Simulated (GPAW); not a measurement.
# BeS: convergence and level of theory in optics

Aim: to see which settings the spectrum of BeS depends on, and what each costs. The cell comes from an older database entry, whose edges can differ from later determinations, mostly by under a per cent.

Program: GPAW 26.7.0. Level of theory: DFT, LDA, plane-wave PAW (GPAW data sets), scalar-relativistic, RPA, optical limit. Results are calculated unless marked as measured.

This is a report of a sequence of runs, with most program output left out.

The database entry behind the starting cell differs from later determinations by our own check (0.1 to 0.3 % short, probably kX units), so it need not match the best structure at ambient conditions.

## 1. The starting structure

It takes space group F-43m (No. 216, cubic). Conventional cell: a = 4.850 Å, b = 4.850 Å, c = 4.850 Å, α = 90.00°, β = 90.00°, γ = 90.00°. Nearest to S lie 4 Be at 2.10 Å. Be has 4 S at 2.10 Å nearest. Farther neighbours and most contacts between anions are not listed.

Coordinates:

```cif
data_structure
_symmetry_space_group_name_H-M 'F-43m'
_symmetry_Int_Tables_number 216
_cell_length_a 4.8500
_cell_length_b 4.8500
_cell_length_c 4.8500
_cell_angle_alpha 90.000
_cell_angle_beta 90.000
_cell_angle_gamma 90.000
_cell_volume 114.08
loop_
_atom_site_label
_atom_site_type_symbol
_atom_site_symmetry_multiplicity
_atom_site_Wyckoff_symbol
_atom_site_fract_x
_atom_site_fract_y
_atom_site_fract_z
_atom_site_occupancy
S1 S 4 c 0.25000 0.25000 0.25000 1
Be1 Be 4 a 0.00000 0.00000 0.00000 1
```

## 2. Bands for the response

At the fixed density, many empty bands are solved on the mesh of the response, since the spectrum sums over them.

This step: DFT, LDA, plane-wave PAW (GPAW data sets), scalar-relativistic, bands at fixed density (GPAW 26.7.0).

Input file nscf.py:

```python
from ase.dft.bandgap import bandgap
from gpaw import GPAW, FermiDirac

calc = GPAW('gs.gpw').fixed_density(kpts={'size': (12, 12, 12), 'gamma': True}, nbands=27, convergence={'bands': 21},
                                    occupations=FermiDirac(0.001), txt='nscf.txt')
print('gap (eV)', bandgap(calc, output=None)[0])
print('direct gap (eV)', bandgap(calc, direct=True, output=None)[0])
print('top band over the Fermi level (eV)', min(calc.get_eigenvalues(kpt=k)[20] for k in range(len(calc.get_ibz_k_points()))) - calc.get_fermi_level())
calc.write('full.gpw', mode='all')
```

Launch:

```console
$ OMP_NUM_THREADS=1 python nscf.py
```

Wall time 10 s (1 thread of Intel Xeon Platinum 8488C (Sapphire Rapids), shared host); peak memory 0.15 GiB.

Read-outs, printed or worked out from the files:

- gap on the k-mesh: 2.898 eV
- direct gap on the mesh: 5.508 eV

## 3. Dielectric function, RPA

Transitions between filled and empty bands, summed over the zone, give the optical response, so mesh, band count and broadening shape it.

The induced potential is part of this response.

This step: DFT, LDA, plane-wave PAW (GPAW data sets), scalar-relativistic, RPA, optical limit (GPAW 26.7.0).

Input file df.py:

```python
from gpaw.response.df import DielectricFunction

df = DielectricFunction('full.gpw', frequencies={'type': 'nonlinear', 'domega0': 0.03, 'omega2': 8},
                        ecut=50,
                        eta=0.1,
                        nbands=21,
                        txt='df.txt')
for direction in ['x']:
    df.get_dielectric_function(xc='RPA', direction=direction, filename=f'df_{direction}.csv')
```

Launch:

```console
$ OMP_NUM_THREADS=1 python df.py
```

Run time: 2.4 s. Hardware: 1 thread; peak memory 0.17 GiB.

Read-outs, printed or worked out from the files:

- electronic dielectric constant ε∞, mean over x, y and z (by symmetry where fewer were run): 5.118
- main peak of Im epsilon, first axis: 6.796 eV
- centre of weight of the strongest loss peak in the window: 21.18 eV

Values under the direct gap are tails of Lorentzian lines. Im ε, E ∥ x against photon energy; read off at these points:

| photon energy (eV) | Im ε, E ∥ x |
| --- | --- |
| 0.00 | 0 |
| 0.50 | 0.00742 |
| 1.00 | 0.0153 |
| 1.50 | 0.0243 |
| 2.00 | 0.0350 |
| 2.50 | 0.0488 |
| 3.00 | 0.0676 |
| 3.50 | 0.0954 |
| 4.00 | 0.141 |
| 4.50 | 0.228 |
| 5.00 | 0.462 |
| 5.50 | 2.93 |
| 6.00 | 7.64 |
| 6.50 | 13.5 |
| 6.82 | 16.8 |
| 7.00 | 11.7 |
| 7.50 | 12.5 |
| 8.00 | 8.08 |
| 8.50 | 5.05 |
| 9.00 | 4.95 |
| 9.50 | 5.91 |
| 9.62 | 6.16 |
| 10.00 | 3.99 |
| 10.50 | 2.02 |
| 11.00 | 1.80 |
| 11.50 | 2.58 |
| 12.00 | 2.41 |
| 12.50 | 1.54 |
| 13.00 | 1.63 |
| 13.50 | 1.40 |
| 14.00 | 1.12 |
| 14.50 | 1.06 |
| 15.00 | 1.21 |
| 15.50 | 0.867 |
| 16.00 | 0.567 |
| 16.50 | 0.722 |
| 17.00 | 0.716 |
| 17.50 | 0.544 |
| 18.00 | 0.484 |
| 18.50 | 0.542 |
| 19.00 | 0.415 |
| 19.50 | 0.518 |
| 20.00 | 0.484 |
| 20.50 | 0.378 |
| 21.00 | 0.447 |
| 21.50 | 0.369 |
| 22.00 | 0.255 |
| 22.50 | 0.280 |
| 23.00 | 0.221 |
| 23.50 | 0.211 |
| 24.00 | 0.182 |
| 24.50 | 0.157 |

The Im ε, E ∥ x has its highest peak at 6.82 eV. 

## 4. Local-field cutoff, 20 eV

The size of the dielectric matrix is changed.

Edit df.py of step 3 so:

```diff
@@ -3,3 +3,3 @@
 df = DielectricFunction('full.gpw', frequencies={'type': 'nonlinear', 'domega0': 0.03, 'omega2': 8},
-                        ecut=50,
+                        ecut=20,
                         eta=0.1,
```

Launch:

```console
$ OMP_NUM_THREADS=1 python df.py
```

Elapsed: 2.3 s, on 1 thread; peak memory 0.17 GiB.

Read-outs, printed or worked out from the files:

| Quantity | Value |
| --- | --- |
| electronic dielectric constant ε∞, mean over x, y and z (by symmetry where fewer were run) | 5.217 |
| main peak of Im epsilon, first axis | 6.794 eV |
| centre of weight of the strongest loss peak in the window | 21.58 eV |

The local-field cutoff is low, so local fields may not be converged.

The runs together. Table of Im ε by photon energy; read off at these points:

| photon energy (eV) | base run | local-field cutoff, 20 eV |
| --- | --- | --- |
| 0.0 | 0 | 0 |
| 1.0 | 0.0153 | 0.0158 |
| 2.0 | 0.0350 | 0.0360 |
| 3.0 | 0.0676 | 0.0695 |
| 4.0 | 0.141 | 0.145 |
| 5.0 | 0.462 | 0.473 |
| 6.0 | 7.64 | 7.72 |
| 6.8 | 16.8 | 17.4 |
| 7.0 | 11.7 | 12.3 |
| 8.0 | 8.08 | 8.61 |
| 9.0 | 4.95 | 5.06 |
| 9.6 | 6.16 | 6.27 |
| 10.0 | 3.99 | 3.89 |
| 11.0 | 1.80 | 1.84 |
| 12.0 | 2.41 | 2.33 |
| 13.0 | 1.63 | 1.62 |
| 14.0 | 1.12 | 1.12 |
| 15.0 | 1.21 | 1.22 |
| 16.0 | 0.567 | 0.554 |
| 17.0 | 0.716 | 0.696 |
| 18.0 | 0.484 | 0.475 |
| 19.0 | 0.415 | 0.414 |
| 20.0 | 0.484 | 0.480 |
| 21.0 | 0.447 | 0.457 |
| 22.0 | 0.255 | 0.242 |
| 23.0 | 0.221 | 0.198 |
| 24.0 | 0.182 | 0.158 |

ε∞ goes from 5.12 to 5.22, the main peak hardly moves (6.796 to 6.794 eV) and the centre of weight of the strongest loss peak goes from 21.2 to 21.6 eV, at about the same cost with the bands' step included (this step alone took 2.3 s, against 2.4 s).

## 5. One more variant

In this try the input is made faulty on purpose, to show what that does.

This step: DFT, LDA, plane-wave PAW (GPAW data sets), scalar-relativistic, linear-response TDDFT with the alda2 kernel, optical limit (GPAW 26.7.0).

Input file df.py:

```python
from gpaw.response.df import DielectricFunction

df = DielectricFunction('full.gpw', frequencies={'type': 'nonlinear', 'domega0': 0.03, 'omega2': 8},
                        ecut=50,
                        eta=0.1,
                        nbands=21,
                        txt='df.txt')
for direction in ['x']:
    df.get_dielectric_function(xc='ALDA2', direction=direction, filename=f'df_{direction}.csv')
```

Launch:

```console
$ OMP_NUM_THREADS=1 python df.py
```

It took 2.5 s on 1 thread; peak memory 0.17 GiB.

The run ended with an error.

The fault put into the input: a kernel that the program lacks.

The cure is a kernel that the program knows, such as RPA or ALDA.

## 6. Bootstrap kernel with scissors of 1 eV

A long-range kernel whose strength is iterated with ε.

This step: DFT, LDA, plane-wave PAW (GPAW data sets), scalar-relativistic, linear-response TDDFT with the bootstrap kernel, optical limit (GPAW 26.7.0).

Edit df.py of step 5 so:

```diff
@@ -6,4 +6,5 @@
                         nbands=21,
+                        eshift=1,
                         txt='df.txt')
 for direction in ['x']:
-    df.get_dielectric_function(xc='ALDA2', direction=direction, filename=f'df_{direction}.csv')
+    df.get_dielectric_function(xc='Bootstrap', direction=direction, filename=f'df_{direction}.csv')
```

Launch:

```console
$ OMP_NUM_THREADS=1 python df.py
```

Wall time 2.3 s (1 thread); peak memory 0.17 GiB.

Numbers from this step:

| Property | Result |
| --- | --- |
| electronic dielectric constant ε∞, mean over x, y and z (by symmetry where fewer were run) | 5.385 |
| main peak of Im epsilon, first axis | 7.194 eV |

The runs together. The Im ε by photon energy; read off at these points:

| photon energy (eV) | base run | bootstrap kernel with scissors of 1 eV |
| --- | --- | --- |
| 0.0 | 0 | 0 |
| 1.0 | 0.0153 | 0.0147 |
| 2.0 | 0.0350 | 0.0329 |
| 3.0 | 0.0676 | 0.0609 |
| 4.0 | 0.141 | 0.115 |
| 5.0 | 0.462 | 0.259 |
| 6.0 | 7.64 | 1.15 |
| 6.8 | 16.8 | 21.0 |
| 7.0 | 11.7 | 20.3 |
| 7.2 | 11.3 | 22.6 |
| 8.0 | 8.08 | 9.52 |
| 9.0 | 4.95 | 5.92 |
| 9.6 | 6.16 | 3.65 |
| 10.0 | 3.99 | 4.00 |
| 11.0 | 1.80 | 2.72 |
| 12.0 | 2.41 | 1.53 |
| 13.0 | 1.63 | 1.97 |
| 14.0 | 1.12 | 1.44 |
| 15.0 | 1.21 | 0.986 |
| 16.0 | 0.567 | 1.08 |
| 17.0 | 0.716 | 0.505 |
| 18.0 | 0.484 | 0.647 |
| 19.0 | 0.415 | 0.444 |
| 20.0 | 0.484 | 0.387 |
| 21.0 | 0.447 | 0.450 |
| 22.0 | 0.255 | 0.425 |
| 23.0 | 0.221 | 0.237 |
| 24.0 | 0.182 | 0.210 |

ε∞ goes from 5.12 to 5.38 and the main peak goes from 6.80 to 7.19 eV, at about the same cost with the bands' step included (this step alone took 2.3 s, against 2.4 s). Kernel and scissors change together here, so their effects are mixed.

## 7. ALDA kernel

ALDA on top of RPA lets exchange and correlation respond too.

This step: DFT, LDA, plane-wave PAW (GPAW data sets), scalar-relativistic, linear-response TDDFT with the ALDA kernel, optical limit (GPAW 26.7.0).

Input file df.py:

```python
from gpaw.response.df import DielectricFunction

df = DielectricFunction('full.gpw', frequencies={'type': 'nonlinear', 'domega0': 0.03, 'omega2': 8},
                        ecut=50,
                        eta=0.1,
                        nbands=21,
                        txt='df.txt')
for direction in ['x']:
    df.get_dielectric_function(xc='ALDA', direction=direction, filename=f'df_{direction}.csv')
```

Launch:

```console
$ OMP_NUM_THREADS=1 python df.py
```

Elapsed: 2.8 s, on 1 thread; peak memory 0.26 GiB.

Numbers from this step:

| Item | Value |
| --- | --- |
| electronic dielectric constant ε∞, mean over x, y and z (by symmetry where fewer were run) | 5.277 |
| main peak of Im epsilon, first axis | 6.794 eV |
| centre of weight of the strongest loss peak in the window | 21.61 eV |

The runs together. Table of Im ε by photon energy; read off at these points:

| photon energy (eV) | base run | ALDA kernel |
| --- | --- | --- |
| 0.0 | 0 | 0 |
| 1.0 | 0.0153 | 0.0161 |
| 2.0 | 0.0350 | 0.0367 |
| 3.0 | 0.0676 | 0.0710 |
| 4.0 | 0.141 | 0.148 |
| 5.0 | 0.462 | 0.486 |
| 6.0 | 7.64 | 8.06 |
| 6.8 | 16.8 | 17.6 |
| 7.0 | 11.7 | 12.3 |
| 8.0 | 8.08 | 8.58 |
| 9.0 | 4.95 | 5.30 |
| 9.6 | 6.16 | 6.28 |
| 10.0 | 3.99 | 3.89 |
| 11.0 | 1.80 | 1.88 |
| 12.0 | 2.41 | 2.41 |
| 13.0 | 1.63 | 1.72 |
| 14.0 | 1.12 | 1.14 |
| 15.0 | 1.21 | 1.20 |
| 16.0 | 0.567 | 0.543 |
| 17.0 | 0.716 | 0.686 |
| 18.0 | 0.484 | 0.472 |
| 19.0 | 0.415 | 0.412 |
| 20.0 | 0.484 | 0.454 |
| 21.0 | 0.447 | 0.435 |
| 22.0 | 0.255 | 0.218 |
| 23.0 | 0.221 | 0.198 |
| 24.0 | 0.182 | 0.153 |

ε∞ goes from 5.12 to 5.28, the main peak hardly moves (6.796 to 6.794 eV) and the centre of weight of the strongest loss peak goes from 21.2 to 21.6 eV, at about the same cost with the bands' step included (this step alone took 2.8 s, against 2.4 s).

## 8. The ladder

Missteps, static runs and runs along another axis are left out of this table.

Times include the step that made the bands; memory is that of the last step alone.

Times are for 1 thread of Intel Xeon Platinum 8488C (Sapphire Rapids), shared host. Results by setting:

| no. | run | electronic dielectric constant ε∞, mean over x, y and z (by symmetry where fewer were run) | main peak of Im epsilon, first axis (eV) | time | memory (GiB) |
| --- | --- | --- | --- | --- | --- |
| 1 | dielectric function, RPA | 5.118 | 6.796 | 13 s | 0.17 |
| 2 | local-field cutoff, 20 eV | 5.217 | 6.794 | 13 s | 0.17 |
| 3 | bootstrap kernel with scissors of 1 eV | 5.385 | 7.194 | 13 s | 0.17 |
| 4 | ALDA kernel | 5.277 | 6.794 | 13 s | 0.26 |

## 9. Outcome

| Quantity | Value |
| --- | --- |
| electronic dielectric constant ε∞, mean over x, y and z (by symmetry where fewer were run) (RPA) | 5.12 |
| main peak of Im epsilon, first axis | 6.80 eV |
| centre of weight of the strongest loss peak in the window, first axis | 21.2 eV |

What this shows: ε∞, missteps apart, moves most in “bootstrap kernel with scissors of 1 eV” (+5 %), “ALDA kernel” (+3 %) and “local-field cutoff, 20 eV” (+2 %). On the mesh the gap is 2.90 eV and the least direct gap 5.51 eV, so on this mesh the band edges lie at different points. Across the runs of step 8 the electronic dielectric constant ε∞, mean over x, y and z (by symmetry where fewer were run) runs from 5.12 (dielectric function, RPA) to 5.38 (bootstrap kernel with scissors of 1 eV). In the base spectrum excitons and phonon-assisted transitions are missing; LDA gaps are as a rule too small, which pulls the onset down and ε∞ up. Long-range and bootstrap kernels model the attraction of electron and hole only roughly. The sum runs over mesh points, so small or evenly spaced maxima can still be ripples of the mesh. Besides steps told in other documents, this task had 1 run with a known fault of program or setting; those not told in a step above aren't shown.

[Machine, clock and banner lines and Python warnings are left out of the logs.]

[Logs are printed without paths, hosts, clocks, repeated set-up lines and the standing remarks that a program may print on its own settings, such as how far it seeks lower states.]

[Hosts, paths, dates, database ids (printed as entryN), source tags and the programs' standing remarks are cut or masked in the printed files.]
